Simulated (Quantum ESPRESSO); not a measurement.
# MgS (Niningerite) under uniaxial strain along [110], part 2 of 3

How do the gap, the valleys and the masses of MgS (Niningerite) change under stress along [110]? The cell was relaxed beforehand at this level; its volume lies 4.3 % under that of the starting entry.

Quantum ESPRESSO 7.5; DFT LDA, scalar-relativistic, plane waves, GBRV ultrasoft pseudopotentials.

So far, gap (eV): step 4 (band edges, strain +0 %) 2.65; step 6 (strain -0.005) 2.62; step 8 (strain 0.005) 2.60.

## Step 10: Band edges, strain -1 %

bands.in reads:

```
 &control
  verbosity = 'high'
    calculation='bands',
    prefix='x',
    outdir='./tmp',
    pseudo_dir='./pseudo',
 /
 &system
  nbnd = 16
    ibrav=0,
    nat=2,
    ntyp=2,
    ecutwfc=45.0,
    ecutrho=270.0,
    occupations='smearing',
    smearing='gaussian',
    degauss=0.001,
 /
 &electrons
  diago_full_acc = .true.
  diago_thr_init = 1.0d-9
    conv_thr=1.0d-10,
    mixing_beta=0.7,
    electron_maxstep=100,
 /
ATOMIC_SPECIES
 Mg     24.3050  Mg.upf
 S      32.0600  S.upf
CELL_PARAMETERS angstrom
    -0.015983112    2.554429537    2.569223130
     2.554429537   -0.015983112    2.569223130
     2.538446425    2.538446425    0.000000000
ATOMIC_POSITIONS crystal
 Mg     0.000000000   0.000000000   0.000000000
 S      0.500000000   0.500000000   0.500000000
K_POINTS crystal
 159
   0.000000000  0.500000000  0.500000000 1
  -0.000101752  0.516262004  0.516160252 1
   0.016262004  0.499898248  0.516160252 1
   0.016356182  0.516356182  0.500000000 1
   0.011427024  0.511427024  0.522854047 1
  -0.011570922  0.511570922  0.500000000 1
   0.011493618  0.523064540  0.511427024 1
  -0.011637517  0.499933405  0.511427024 1
      [... 151 more points cut here ...]
```

Started as:

```console
$ OMP_NUM_THREADS=1 mpirun -n 4 pw.x -nk 4 -in bands.in > bands.out
```

The log of the run:

```text
[banner, memory and clock lines left out]
Program PWSCF v.7.5

     Atomic positions and unit cell read from directory:
     ./tmp/x.save/

     Message from routine setup:
     using ibrav=0 with symmetry is DISCOURAGED, use correct ibrav instead

     G-vector sticks info

     bravais-lattice index     =            0
     lattice parameter (alat)  =       6.8465  a.u.
     unit-cell volume          =     226.2556 (a.u.)^3
     number of atoms/cell      =            2
     number of atomic types    =            2
     number of electrons       =        16.00
[...]
k = 0.7323 0.0044-0.0000 (  1158 PWs)   bands (ev):

   -67.2993 -34.7403 -34.7361 -34.7351  -4.4497   2.1198   4.7651   4.8165
[...]
k = 0.7092 0.0275-0.0000 (  1156 PWs)   bands (ev):

[...]
k = 0.7092 0.0044 0.0231 (  1158 PWs)   bands (ev):

[...]
[... levels at further points cut ...]
          k = 0.0100-0.0100-0.0100 (  1168 PWs)   bands (ev):

   -67.2999 -34.7332 -34.7329 -34.7311  -6.3262   6.5306   6.6224   6.6643
    10.4990  14.2834  14.3377  14.5088  16.7764  16.8595  19.1013  19.8800

     XML data file, pseudopotentials, collected wavefunctions
```

The job ended after 18 s (4 MPI ranks of Arm Neoverse N1, shared host; peak memory 0.21 GiB; 70 s of CPU time).

Principal masses from central differences at 0.008 and 0.03 1/Å; none where several bands meet, where no mass tensor could be fitted or where the gap at the point is too small for a parabola; 0.04 and 0.08 1/Å away from Γ, extrapolated to zero step, since the plane-wave count jumps with k; none for the valence maximum, since another band lies close below it and the curvature changes within a few kT or between the two step lengths. Band extrema:

```tsv
band	point	k1	k2	k3	valleys in the zone	degeneracy	E - E_VBM (eV)	direct gap there (eV)	m1 (m_e)	m2 (m_e)	m3 (m_e)	DOS mass of one valley (m_e)	conductivity mass (m_e)	non-parabolicity (1/eV)
conduction	X	0	0.5	0.5	2	1	2.595	4.448	0.285	0.286	0.527	0.35	0.337	-
conduction	X	0.5	0.5	0	1	1	2.621	4.387	0.255	0.317	0.537	0.352	0.336	-
valence	Γ	0	0	0	1	1	0	3.817	-	-	-	-	-	-
```

The gap is 2.595 eV, -52 meV against the first member of the series.

## Step 11: Cell, strain +1 %

The cell differs from the one that the last finished run ended in (c 3.590 → 3.662 Å, α 60.3 → 59.7°, β 60.3 → 59.7°, γ 60.2 → 59.8°; other edges change by under 0.2 %).

scf.in reads:

```
 &control
    calculation='scf',
    prefix='x',
    outdir='./tmp',
    pseudo_dir='./pseudo',
    tprnfor=.true.,
    tstress=.true.,
 /
 &system
    ibrav=0,
    nat=2,
    ntyp=2,
    ecutwfc=45.0,
    ecutrho=270.0,
    occupations='smearing',
    smearing='gaussian',
    degauss=0.001,
 /
 &electrons
    conv_thr=1.0d-10,
    mixing_beta=0.7,
    electron_maxstep=100,
 /
ATOMIC_SPECIES
 Mg     24.3050  Mg.upf
 S      32.0600  S.upf
CELL_PARAMETERS angstrom
     0.015717123    2.574011048    2.558974658
     2.574011048    0.015717123    2.558974658
     2.589728171    2.589728171    0.000000000
ATOMIC_POSITIONS crystal
 Mg     0.000000000   0.000000000   0.000000000
 S      0.500000000   0.500000000   0.500000000
K_POINTS automatic
 6 6 6 0 0 0
```

Started as:

```console
$ OMP_NUM_THREADS=1 mpirun -n 4 pw.x -nk 4 -in scf.in > scf.out
```

The log of the run:

```text
[banner, memory and clock lines left out]
Program PWSCF v.7.5

     Message from routine setup:
     using ibrav=0 with symmetry is DISCOURAGED, use correct ibrav instead

     G-vector sticks info

     bravais-lattice index     =            0
     lattice parameter (alat)  =       6.8590  a.u.
     unit-cell volume          =     228.8217 (a.u.)^3
     number of atoms/cell      =            2
     number of atomic types    =            2
[...]
Total force =     0.000000     Total SCF correction =     0.000000

     Computing stress (Cartesian axis) and pressure

          total   stress  (Ry/bohr**3)                   (kbar)     P=       -4.55
  -0.00004639  -0.00004665  -0.00000000           -6.82       -6.86       -0.00
  -0.00004665  -0.00004639  -0.00000000           -6.86       -6.82       -0.00
   0.00000000   0.00000000  -0.00000001            0.00        0.00       -0.00

     XML data file, charge density, pseudopotentials, collected wavefunctions
[key lines of the parts left out:]
!    total energy              =    -149.37577278 Ry
the Fermi energy is     8.4435 ev
convergence has been achieved in   9 iterations
```

The job ended after 7.7 s (4 MPI ranks; peak memory 0.21 GiB).

With a free strain of -0.23 % and -0.20 %, built into this cell, the stress on the free axes is gone.

## Step 12: Band edges, strain +1 %

bands.in reads:

```
 &control
  verbosity = 'high'
    calculation='bands',
    prefix='x',
    outdir='./tmp',
    pseudo_dir='./pseudo',
 /
 &system
  nbnd = 16
    ibrav=0,
    nat=2,
    ntyp=2,
    ecutwfc=45.0,
    ecutrho=270.0,
    occupations='smearing',
    smearing='gaussian',
    degauss=0.001,
 /
 &electrons
  diago_full_acc = .true.
  diago_thr_init = 1.0d-9
    conv_thr=1.0d-10,
    mixing_beta=0.7,
    electron_maxstep=100,
 /
ATOMIC_SPECIES
 Mg     24.3050  Mg.upf
 S      32.0600  S.upf
CELL_PARAMETERS angstrom
     0.015717123    2.574011048    2.558974658
     2.574011048    0.015717123    2.558974658
     2.589728171    2.589728171    0.000000000
ATOMIC_POSITIONS crystal
 Mg     0.000000000   0.000000000   0.000000000
 S      0.500000000   0.500000000   0.500000000
K_POINTS crystal
 159
   0.000000000  0.500000000  0.500000000 1
   0.000100058  0.516386663  0.516486722 1
   0.016386663  0.500100058  0.516486722 1
   0.016290939  0.516290939  0.500000000 1
   0.011657873  0.511657873  0.523315745 1
  -0.011516369  0.511516369  0.500000000 1
   0.011590185  0.523106554  0.511657873 1
  -0.011448681  0.500067688  0.511657873 1
      [... 151 more points cut here ...]
```

Started as:

```console
$ OMP_NUM_THREADS=1 mpirun -n 4 pw.x -nk 4 -in bands.in > bands.out
```

The log of the run:

```text
[banner, memory and clock lines left out]
Program PWSCF v.7.5

     Atomic positions and unit cell read from directory:
     ./tmp/x.save/

     Message from routine setup:
     using ibrav=0 with symmetry is DISCOURAGED, use correct ibrav instead

     G-vector sticks info

     bravais-lattice index     =            0
     lattice parameter (alat)  =       6.8590  a.u.
     unit-cell volume          =     228.8217 (a.u.)^3
     number of atoms/cell      =            2
     number of atomic types    =            2
     number of electrons       =        16.00
[...]
k = 0.7282-0.0043-0.0000 (  1162 PWs)   bands (ev):

   -67.4542 -34.8946 -34.8894 -34.8892  -4.5723   2.0407   4.6752   4.7264
[...]
k = 0.7051 0.0188-0.0000 (  1163 PWs)   bands (ev):

[...]
k = 0.7051-0.0043 0.0231 (  1162 PWs)   bands (ev):

[...]
[... levels at further points cut ...]
          k = 0.0100-0.0100-0.0100 (  1198 PWs)   bands (ev):

   -67.4548 -34.8880 -34.8861 -34.8859  -6.3928   6.4284   6.4518   6.5323
    10.2711  14.1297  14.2927  14.3300  16.6328  16.7118  18.9418  19.6867

     XML data file, pseudopotentials, collected wavefunctions
```

Elapsed: 19 s, on 4 MPI ranks; peak memory 0.21 GiB; 74 s of CPU time.

Principal masses from central differences at 0.008 and 0.03 1/Å; none where several bands meet, where no mass tensor could be fitted or where the gap at the point is too small for a parabola; 0.04 and 0.08 1/Å away from Γ, extrapolated to zero step, since the plane-wave count jumps with k. Band extrema:

```tsv
band	point	k1	k2	k3	valleys in the zone	degeneracy	E - E_VBM (eV)	direct gap there (eV)	m1 (m_e)	m2 (m_e)	m3 (m_e)	DOS mass of one valley (m_e)	conductivity mass (m_e)	non-parabolicity (1/eV)
conduction	X	0	0.5	0.5	2	1	2.581	4.402	0.283	0.284	0.531	0.349	0.335	-
conduction	X	0.5	0.5	0	1	1	2.542	4.336	0.261	0.317	0.522	0.351	0.337	-
valence	Γ	0	0	0	1	1	0	3.711	0.197	0.907	7.11	1.08	0.474	-
```

The gap is 2.542 eV, -106 meV against the first member of the series.

## Step 13: Cell, strain -1.5 %

The cell differs from the one that the last finished run ended in (a 3.630 → 3.621 Å, b 3.630 → 3.621 Å, c 3.662 → 3.572 Å, α 59.7 → 60.5°, β 59.7 → 60.5°, γ 59.8 → 60.3°).

Changes to scf.in since step 11:

```diff
@@ -27,5 +27,5 @@
 CELL_PARAMETERS angstrom
-     0.015717123    2.574011048    2.558974658
-     2.574011048    0.015717123    2.558974658
-     2.589728171    2.589728171    0.000000000
+    -0.024037868    2.549663857    2.571622765
+     2.549663857   -0.024037868    2.571622765
+     2.525625989    2.525625989    0.000000000
 ATOMIC_POSITIONS crystal
```

Started as:

```console
$ OMP_NUM_THREADS=1 mpirun -n 4 pw.x -nk 4 -in scf.in > scf.out
```

The log of the run:

```text
[banner, memory and clock lines left out]
Program PWSCF v.7.5

     Message from routine setup:
     using ibrav=0 with symmetry is DISCOURAGED, use correct ibrav instead

     G-vector sticks info

     bravais-lattice index     =            0
     lattice parameter (alat)  =       6.8435  a.u.
     unit-cell volume          =     225.6114 (a.u.)^3
     number of atoms/cell      =            2
     number of atomic types    =            2
[...]
Total force =     0.000000     Total SCF correction =     0.000000

     Computing stress (Cartesian axis) and pressure

          total   stress  (Ry/bohr**3)                   (kbar)     P=        7.41
   0.00007547   0.00007501  -0.00000000           11.10       11.03       -0.00
   0.00007501   0.00007547  -0.00000000           11.03       11.10       -0.00
   0.00000000   0.00000000   0.00000013            0.00        0.00        0.02

     XML data file, charge density, pseudopotentials, collected wavefunctions
[key lines of the parts left out:]
!    total energy              =    -149.37560888 Ry
the Fermi energy is     8.6327 ev
convergence has been achieved in   8 iterations
```

Elapsed: 7.2 s, on 4 MPI ranks; peak memory 0.21 GiB; 28 s of CPU time.

With a free strain of +0.38 % and +0.29 %, built into this cell, the stress on the free axes is gone.

## Step 14: Band edges, strain -1.5 %

bands.in reads:

```
 &control
  verbosity = 'high'
    calculation='bands',
    prefix='x',
    outdir='./tmp',
    pseudo_dir='./pseudo',
 /
 &system
  nbnd = 16
    ibrav=0,
    nat=2,
    ntyp=2,
    ecutwfc=45.0,
    ecutrho=270.0,
    occupations='smearing',
    smearing='gaussian',
    degauss=0.001,
 /
 &electrons
  diago_full_acc = .true.
  diago_thr_init = 1.0d-9
    conv_thr=1.0d-10,
    mixing_beta=0.7,
    electron_maxstep=100,
 /
ATOMIC_SPECIES
 Mg     24.3050  Mg.upf
 S      32.0600  S.upf
CELL_PARAMETERS angstrom
    -0.024037868    2.549663857    2.571622765
     2.549663857   -0.024037868    2.571622765
     2.525625989    2.525625989    0.000000000
ATOMIC_POSITIONS crystal
 Mg     0.000000000   0.000000000   0.000000000
 S      0.500000000   0.500000000   0.500000000
K_POINTS crystal
 159
   0.000000000  0.500000000  0.500000000 1
  -0.000153030  0.516231664  0.516078634 1
   0.016231664  0.499846970  0.516078634 1
   0.016371459  0.516371459  0.500000000 1
   0.011369311  0.511369311  0.522738623 1
  -0.011585728  0.511585728  0.500000000 1
   0.011468161  0.523053890  0.511369311 1
  -0.011684578  0.499901150  0.511369311 1
      [... 151 more points cut here ...]
```

Started as:

```console
$ OMP_NUM_THREADS=1 mpirun -n 4 pw.x -nk 4 -in bands.in > bands.out
```

The log of the run:

```text
[banner, memory and clock lines left out]
Program PWSCF v.7.5

     Atomic positions and unit cell read from directory:
     ./tmp/x.save/

     Message from routine setup:
     using ibrav=0 with symmetry is DISCOURAGED, use correct ibrav instead

     G-vector sticks info

     bravais-lattice index     =            0
     lattice parameter (alat)  =       6.8435  a.u.
     unit-cell volume          =     225.6114 (a.u.)^3
     number of atoms/cell      =            2
     number of atomic types    =            2
     number of electrons       =        16.00
[...]
k = 0.7333 0.0067 0.0000 (  1154 PWs)   bands (ev):

   -67.2603 -34.7021 -34.6976 -34.6958  -4.4177   2.1404   4.7761   4.8529
[...]
k = 0.7102 0.0298 0.0000 (  1152 PWs)   bands (ev):

[...]
k = 0.7102 0.0067 0.0231 (  1152 PWs)   bands (ev):

[...]
[... levels at further points cut ...]
          k = 0.0100-0.0100-0.0100 (  1169 PWs)   bands (ev):

   -67.2610 -34.6949 -34.6944 -34.6917  -6.3091   6.5304   6.6638   6.7273
    10.5532  14.2714  14.3542  14.6081  16.7936  16.9191  19.1344  19.8918

     XML data file, pseudopotentials, collected wavefunctions
```

The job ended after 17 s (4 MPI ranks; peak memory 0.21 GiB; 69 s of CPU time).

Principal masses from central differences at 0.008 and 0.03 1/Å; none where several bands meet, where no mass tensor could be fitted or where the gap at the point is too small for a parabola; 0.04 and 0.08 1/Å away from Γ, extrapolated to zero step, since the plane-wave count jumps with k. Band extrema:

```tsv
band	point	k1	k2	k3	valleys in the zone	degeneracy	E - E_VBM (eV)	direct gap there (eV)	m1 (m_e)	m2 (m_e)	m3 (m_e)	DOS mass of one valley (m_e)	conductivity mass (m_e)	non-parabolicity (1/eV)
conduction	X	0	0.5	0.5	2	1	2.568	4.447	0.286	0.286	0.526	0.35	0.337	-
conduction	X	0.5	0.5	0	1	1	2.6	4.348	0.243	0.337	0.541	0.354	0.336	-
valence	Γ	0	0	0	1	1	0	3.809	0.197	0.933	7.66	1.12	0.477	-
```

The gap is 2.568 eV, -80 meV against the first member of the series.

## Step 15: Cell, strain +1.5 %

The cell differs from the one that the last finished run ended in (a 3.621 → 3.631 Å, b 3.621 → 3.631 Å, c 3.572 → 3.681 Å, α 60.5 → 59.6°, β 60.5 → 59.6°, γ 60.3 → 59.7°).

Changes to scf.in since step 13:

```diff
@@ -27,5 +27,5 @@
 CELL_PARAMETERS angstrom
-    -0.024037868    2.549663857    2.571622765
-     2.549663857   -0.024037868    2.571622765
-     2.525625989    2.525625989    0.000000000
+     0.023524558    2.579024049    2.556280268
+     2.579024049    0.023524558    2.556280268
+     2.602548607    2.602548607    0.000000000
 ATOMIC_POSITIONS crystal
```

Started as:

```console
$ OMP_NUM_THREADS=1 mpirun -n 4 pw.x -nk 4 -in scf.in > scf.out
```

The log of the run:

```text
[banner, memory and clock lines left out]
Program PWSCF v.7.5

     Message from routine setup:
     using ibrav=0 with symmetry is DISCOURAGED, use correct ibrav instead

     G-vector sticks info

     bravais-lattice index     =            0
     lattice parameter (alat)  =       6.8622  a.u.
     unit-cell volume          =     229.4614 (a.u.)^3
     number of atoms/cell      =            2
     number of atomic types    =            2
[...]
Total force =     0.000000     Total SCF correction =     0.000000

     Computing stress (Cartesian axis) and pressure

          total   stress  (Ry/bohr**3)                   (kbar)     P=       -6.73
  -0.00006862  -0.00006913   0.00000000          -10.09      -10.17        0.00
  -0.00006913  -0.00006862  -0.00000000          -10.17      -10.09       -0.00
  -0.00000000   0.00000000   0.00000008           -0.00        0.00        0.01

     XML data file, charge density, pseudopotentials, collected wavefunctions
[key lines of the parts left out:]
!    total energy              =    -149.37564508 Ry
the Fermi energy is     7.6597 ev
convergence has been achieved in   8 iterations
```

The job ended after 7.1 s (4 MPI ranks; peak memory 0.21 GiB).

With a free strain of -0.34 % and -0.30 %, built into this cell, the stress on the free axes is gone.

## Step 16: Band edges, strain +1.5 %

bands.in reads:

```
 &control
  verbosity = 'high'
    calculation='bands',
    prefix='x',
    outdir='./tmp',
    pseudo_dir='./pseudo',
 /
 &system
  nbnd = 16
    ibrav=0,
    nat=2,
    ntyp=2,
    ecutwfc=45.0,
    ecutrho=270.0,
    occupations='smearing',
    smearing='gaussian',
    degauss=0.001,
 /
 &electrons
  diago_full_acc = .true.
  diago_thr_init = 1.0d-9
    conv_thr=1.0d-10,
    mixing_beta=0.7,
    electron_maxstep=100,
 /
ATOMIC_SPECIES
 Mg     24.3050  Mg.upf
 S      32.0600  S.upf
CELL_PARAMETERS angstrom
     0.023524558    2.579024049    2.556280268
     2.579024049    0.023524558    2.556280268
     2.602548607    2.602548607    0.000000000
ATOMIC_POSITIONS crystal
 Mg     0.000000000   0.000000000   0.000000000
 S      0.500000000   0.500000000   0.500000000
K_POINTS crystal
 159
   0.000000000  0.500000000  0.500000000 1
   0.000149762  0.516418577  0.516568339 1
   0.016418577  0.500149762  0.516568339 1
   0.016273786  0.516273786  0.500000000 1
   0.011715585  0.511715585  0.523431170 1
  -0.011503789  0.511503789  0.500000000 1
   0.011613202  0.523116991  0.511715585 1
  -0.011401406  0.500102383  0.511715585 1
      [... 151 more points cut here ...]
```

Started as:

```console
$ OMP_NUM_THREADS=1 mpirun -n 4 pw.x -nk 4 -in bands.in > bands.out
```

The log of the run:

```text
[banner, memory and clock lines left out]
Program PWSCF v.7.5

     Atomic positions and unit cell read from directory:
     ./tmp/x.save/

     Message from routine setup:
     using ibrav=0 with symmetry is DISCOURAGED, use correct ibrav instead

     G-vector sticks info

     bravais-lattice index     =            0
     lattice parameter (alat)  =       6.8622  a.u.
     unit-cell volume          =     229.4614 (a.u.)^3
     number of atoms/cell      =            2
     number of atomic types    =            2
     number of electrons       =        16.00
[...]
k = 0.7272-0.0064-0.0000 (  1166 PWs)   bands (ev):

   -67.4927 -34.9334 -34.9274 -34.9272  -4.6018   2.0216   4.6408   4.7178
[...]
k = 0.7041 0.0167-0.0000 (  1165 PWs)   bands (ev):

[...]
k = 0.7041-0.0064 0.0231 (  1162 PWs)   bands (ev):

[...]
[... levels at further points cut ...]
          k = 0.0100-0.0100-0.0100 (  1197 PWs)   bands (ev):

   -67.4933 -34.9270 -34.9241 -34.9238  -6.4090   6.3732   6.4092   6.5317
    10.2118  14.0392  14.2871  14.3401  16.5789  16.6965  18.8985  19.5889

     XML data file, pseudopotentials, collected wavefunctions
```

Wall time 18 s (4 MPI ranks); peak memory 0.21 GiB.

Principal masses from central differences at 0.008 and 0.03 1/Å; none where several bands meet, where no mass tensor could be fitted or where the gap at the point is too small for a parabola; 0.04 and 0.08 1/Å away from Γ, extrapolated to zero step, since the plane-wave count jumps with k. Band extrema:

```tsv
band	point	k1	k2	k3	valleys in the zone	degeneracy	E - E_VBM (eV)	direct gap there (eV)	m1 (m_e)	m2 (m_e)	m3 (m_e)	DOS mass of one valley (m_e)	conductivity mass (m_e)	non-parabolicity (1/eV)
conduction	X	0	0.5	0.5	2	1	2.549	4.378	0.282	0.283	0.532	0.349	0.335	-
conduction	X	0.5	0.5	0	1	1	2.485	4.275	0.252	0.335	0.519	0.352	0.338	-
valence	Γ	0	0	0	1	1	0	3.652	0.196	0.911	6.61	1.06	0.472	-
```

The gap is 2.485 eV, -162 meV against the first member of the series.

## Step 17: Cell, strain -2 %

The cell differs from the one that the last finished run ended in (a 3.631 → 3.620 Å, b 3.631 → 3.620 Å, c 3.681 → 3.554 Å, α 59.6 → 60.6°, β 59.6 → 60.6°, γ 59.7 → 60.5°).

Changes to scf.in since step 15:

```diff
@@ -27,5 +27,5 @@
 CELL_PARAMETERS angstrom
-     0.023524558    2.579024049    2.556280268
-     2.579024049    0.023524558    2.556280268
-     2.602548607    2.602548607    0.000000000
+    -0.032157305    2.544962857    2.573960147
+     2.544962857   -0.032157305    2.573960147
+     2.512805552    2.512805552    0.000000000
 ATOMIC_POSITIONS crystal
```

Started as:

```console
$ OMP_NUM_THREADS=1 mpirun -n 4 pw.x -nk 4 -in scf.in > scf.out
```

The log of the run:

```text
[banner, memory and clock lines left out]
Program PWSCF v.7.5

     Message from routine setup:
     using ibrav=0 with symmetry is DISCOURAGED, use correct ibrav instead

     G-vector sticks info

     bravais-lattice index     =            0
     lattice parameter (alat)  =       6.8405  a.u.
     unit-cell volume          =     224.9686 (a.u.)^3
     number of atoms/cell      =            2
     number of atomic types    =            2
[...]
Total force =     0.000000     Total SCF correction =     0.000000

     Computing stress (Cartesian axis) and pressure

          total   stress  (Ry/bohr**3)                   (kbar)     P=        9.99
   0.00010184   0.00010138   0.00000000           14.98       14.91        0.00
   0.00010138   0.00010184  -0.00000000           14.91       14.98       -0.00
   0.00000000   0.00000000   0.00000013            0.00        0.00        0.02

     XML data file, charge density, pseudopotentials, collected wavefunctions
[key lines of the parts left out:]
!    total energy              =    -149.37540231 Ry
the Fermi energy is     8.1574 ev
convergence has been achieved in   8 iterations
```

Elapsed: 7.2 s, on 4 MPI ranks; peak memory 0.21 GiB; 28 s of CPU time.

With a free strain of +0.51 % and +0.39 %, built into this cell, the stress on the free axes is gone.

(Continued in part 3 of 3.)

[Launcher and loader lines and one remark on files are left out of these logs.]

[Logs are printed without paths, hosts, clocks, repeated set-up lines and the standing remarks that a program may print on its own settings, such as how far it seeks lower states.]

[Hosts, paths, dates, database ids (printed as entryN), source tags and the programs' standing remarks are cut or masked in the printed files.]
